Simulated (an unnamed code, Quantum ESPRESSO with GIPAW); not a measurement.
# SiC (Moissanite): NMR parameters from first principles, part 2 of 2

Aim: the magnetic shielding of every site in SiC (Moissanite).

Quantum ESPRESSO with GIPAW; PBEsol.

So far. Step 3 (GIPAW: job nmr): An axis of order three or more runs through Si and C, so two principal values coincide and the skew is ±1. In this run the largest span is that of C (site symmetry 3m), with principal values 140.9, 140.9 and 149.9 ppm.

## 4. Sites, surroundings and shifts (continued)

Simulated spectrum: 13C static powder, 7.05 T (75.5 MHz), lines broadened by 0.8 ppm; rigid lattice, with dipolar and J couplings left out.

δ (ppm), intensity and a bar:
```
     24.8       0.00 
     24.3       0.00 
     23.8       0.01 
     23.3       0.01 
     22.8       0.02 
     22.3       0.03 #
     21.9       0.14 ####
     21.4       0.66 ####################
     21.0       1.00 ##############################
     20.9       0.98 #############################
     20.4       0.70 #####################
     19.9       0.55 ################
     19.4       0.46 ##############
     18.9       0.41 ############
     18.4       0.37 ###########
     18.0       0.34 ##########
     17.5       0.32 ##########
     17.0       0.30 #########
     16.5       0.28 ########
     16.0       0.27 ########
     15.5       0.26 ########
     15.1       0.25 #######
     14.6       0.24 #######
     14.1       0.23 #######
     13.6       0.22 #######
     13.1       0.21 ######
     12.6       0.17 #####
     12.1       0.07 ##
     11.6       0.01 
     11.1       0.01 
     10.6       0.00 
     10.2       0.00 
      9.7       0.00 
      9.2       0.00 
      8.7       0.00
```

Most prominent maxima (ppm: height): 21.0: 1.00.

## 5. Result

Each row names what was changed: the structure as given shows what the relaxation did; another mesh tests the sampling of the zone; another functional shows how far the paramagnetic term hangs on the exchange-correlation form; another cutoff tests the basis.

Changes of σ_iso (ppm) against the run above (PBEsol, cutoffs 55 and 330 Ry, mesh 10×10×6).

| run | f-sum miss | Si | C |
| --- | --- | --- | --- |
| structure as given | 0.0033 | +2.9 | +0.7 |
| mesh 13×13×7 | 6.0e-4 | -0.1 | -0.0 |
| PBE | 0.0033 | +0.8 | +1.6 |
| cutoffs 45 and 330 Ry | 0.0047 | -0.0 | +0.1 |

The largest move is +2.9 ppm, on Si, from structure as given.

## 6. A run with a fault

One more run, with a slip of the kind that is easily made.

scf.in reads:

```
&control
  calculation = 'scf'
  prefix = 'x'
  outdir = './tmp/'
  pseudo_dir = './'
/
&system
  ibrav = 0
  nat = 4
  ntyp = 2
  ecutwfc = 55
  ecutrho = 330
  nbnd = 8
/
&electrons
  conv_thr = 1.0d-10
  mixing_beta = 0.7
  electron_maxstep = 100
/
ATOMIC_SPECIES
  Si 28.085 Si.pbesol-n-kjpaw_psl.1.0.0.UPF
  C 12.011 C.pbesol-n-kjpaw_psl.1.0.0.UPF
CELL_PARAMETERS angstrom
  3.07600000 0.00000000 0.00000000
  -1.53800000 2.66389414 0.00000000
  0.00000000 0.00000000 5.04800000
ATOMIC_POSITIONS crystal
  Si 0.66666667 0.33333333 0.50459519
  Si 0.33333333 0.66666667 0.00459519
  C 0.66666667 0.33333333 0.88040481
  C 0.33333333 0.66666667 0.38040481
K_POINTS automatic
  10 10 6 1 1 1
```

Started as:

```sh
$ mpirun -np 4 pw.x -nk 4 -in scf.in > scf.out
```

This SCF reached its threshold; then the response:

nmr.in reads:

```
&inputgipaw
  job = 'nmr'
  prefix = 'x'
  tmp_dir = './tmp/'
  restart_mode = 'from_scratch'
  verbosity = 'low'
  q_gipaw = 0.01
  spline_ps = .true.
  conv_threshold = 1.0d-11
  use_nmr_macroscopic_shape = .false.
/
```

Started as:

```sh
$ mpirun -np 4 gipaw.x -in nmr.in > nmr.out
```

What it wrote:

```text
[banner, memory and clock lines left out]
[a note of our patched build left out]

     Parallelizing q-star over 1 images

     IMPORTANT: XC functional enforced from input :
     Exchange-correlation= PBESOL
                           (   1   4  10   8   0   0   0)
     Any further DFT definition will be discarded
     Please, verify this is what you really want

     Check: negative core charge=   -0.000004

     WARNING: the pseudopotential of Si has no GIPAW data: results for this element lack core and reconstruction terms
     WARNING: the pseudopotential of C has no GIPAW data: results for this element lack core and reconstruction terms
[...]
WARNING: some symmetry operations do not permute x, y and z, so the susceptibility and the shape term are
     wrong: all shieldings move alike (in wurtzite BN nosym gave 13 and 6 ppm more at 3 and 6 points an axis).
     Run pw.x with nosym, and raise the mesh until the susceptibility stays

     alpha_pv=     30.9316 eV

     spline_ps is .false., expect some extrapolation errors

     q-space interpolation up to    66.00 Rydberg

[...]
Paramagnetic US L_R Q_R contribution in ppm:

     Atom  1  Si  pos: (  0.500000  0.288675  0.828087)  para_lq sigma:           0.00
[...]
Atom  2  Si  pos: ( -0.000000  0.577350  0.007541)  para_lq sigma:           0.00
[...]
Atom  3  C   pos: (  0.500000  0.288675  1.444826)  para_lq sigma:           0.00
[...]
Atom  4  C   pos: ( -0.000000  0.577350  0.624279)  para_lq sigma:           0.00
[...]
Total NMR chemical shifts in ppm: ---------------------------------------
     (adopting the Simpson convention for anisotropy and asymmetry)-----------

     Atom  1  Si  pos: (  0.500000  0.288675  0.828087)  Total sigma:         -28.95
[...]
Si      1    anisotropy:     -1.46    eta:    0.0000
[...]
Atom  2  Si  pos: ( -0.000000  0.577350  0.007541)  Total sigma:         -28.95
[...]
Atom  3  C   pos: (  0.500000  0.288675  1.444826)  Total sigma:          -1.63
[...]
C       3    anisotropy:      5.04    eta:    0.0000
[...]
Atom  4  C   pos: ( -0.000000  0.577350  0.624279)  Total sigma:          -1.63
[...]
```

The run ends without an error, but the fault (files without GIPAW data) moves σ_iso of Si by -381.6 ppm (both without the shape term); the f-sum rule is missed by 0.0036 electrons. Its numbers are not to be used. Without partial waves and core orbitals the core and reconstruction terms are missing.

## 7. Outcome

```
29Si shift : -27.2 ppm
13C shift  : 18.3 ppm
```

In words: 29Si has one site (SiC4), with isotropic shift -27.2 ppm. 13C has one site (CSi4), with isotropic shift 18.3 ppm. Going to mesh 13×13×7 changes no isotropic shielding by more than 0.12 ppm, so the main run is converged in that respect. A higher cutoff was not carried through on these files. The cheaper run with cutoffs 45 and 330 Ry is off by 0.028 ppm on Si, and by 0.095 ppm at most. The largest change with the functional is 1.6 ppm in absolute shielding; part of that drops out once each functional has its own reference line. This build of gipaw.x prints that it is not audited and that its numbers are no references by themselves. It also reports spline_ps as false although the input sets it; why was not traced. The sphere term behind these shifts is unreliable in hexagonal and trigonal cells, by up to a few ppm.

[Banner, clock, file and message-heading lines were taken out of the pw.x and gipaw.x logs.]

[Logs are printed without paths, hosts, clocks, repeated set-up lines and the standing remarks that a program may print on its own settings, such as how far it seeks lower states.]

[Hosts, paths, dates, database ids (printed as entryN), source tags and the programs' standing remarks are cut or masked in the printed files.]

[Where no reference line passes its bar on scatter, no shift is given, so a measured shift of this compound may stand uncompared.]

[This study's Quantum ESPRESSO runs used a patched development version (8.0dev).]
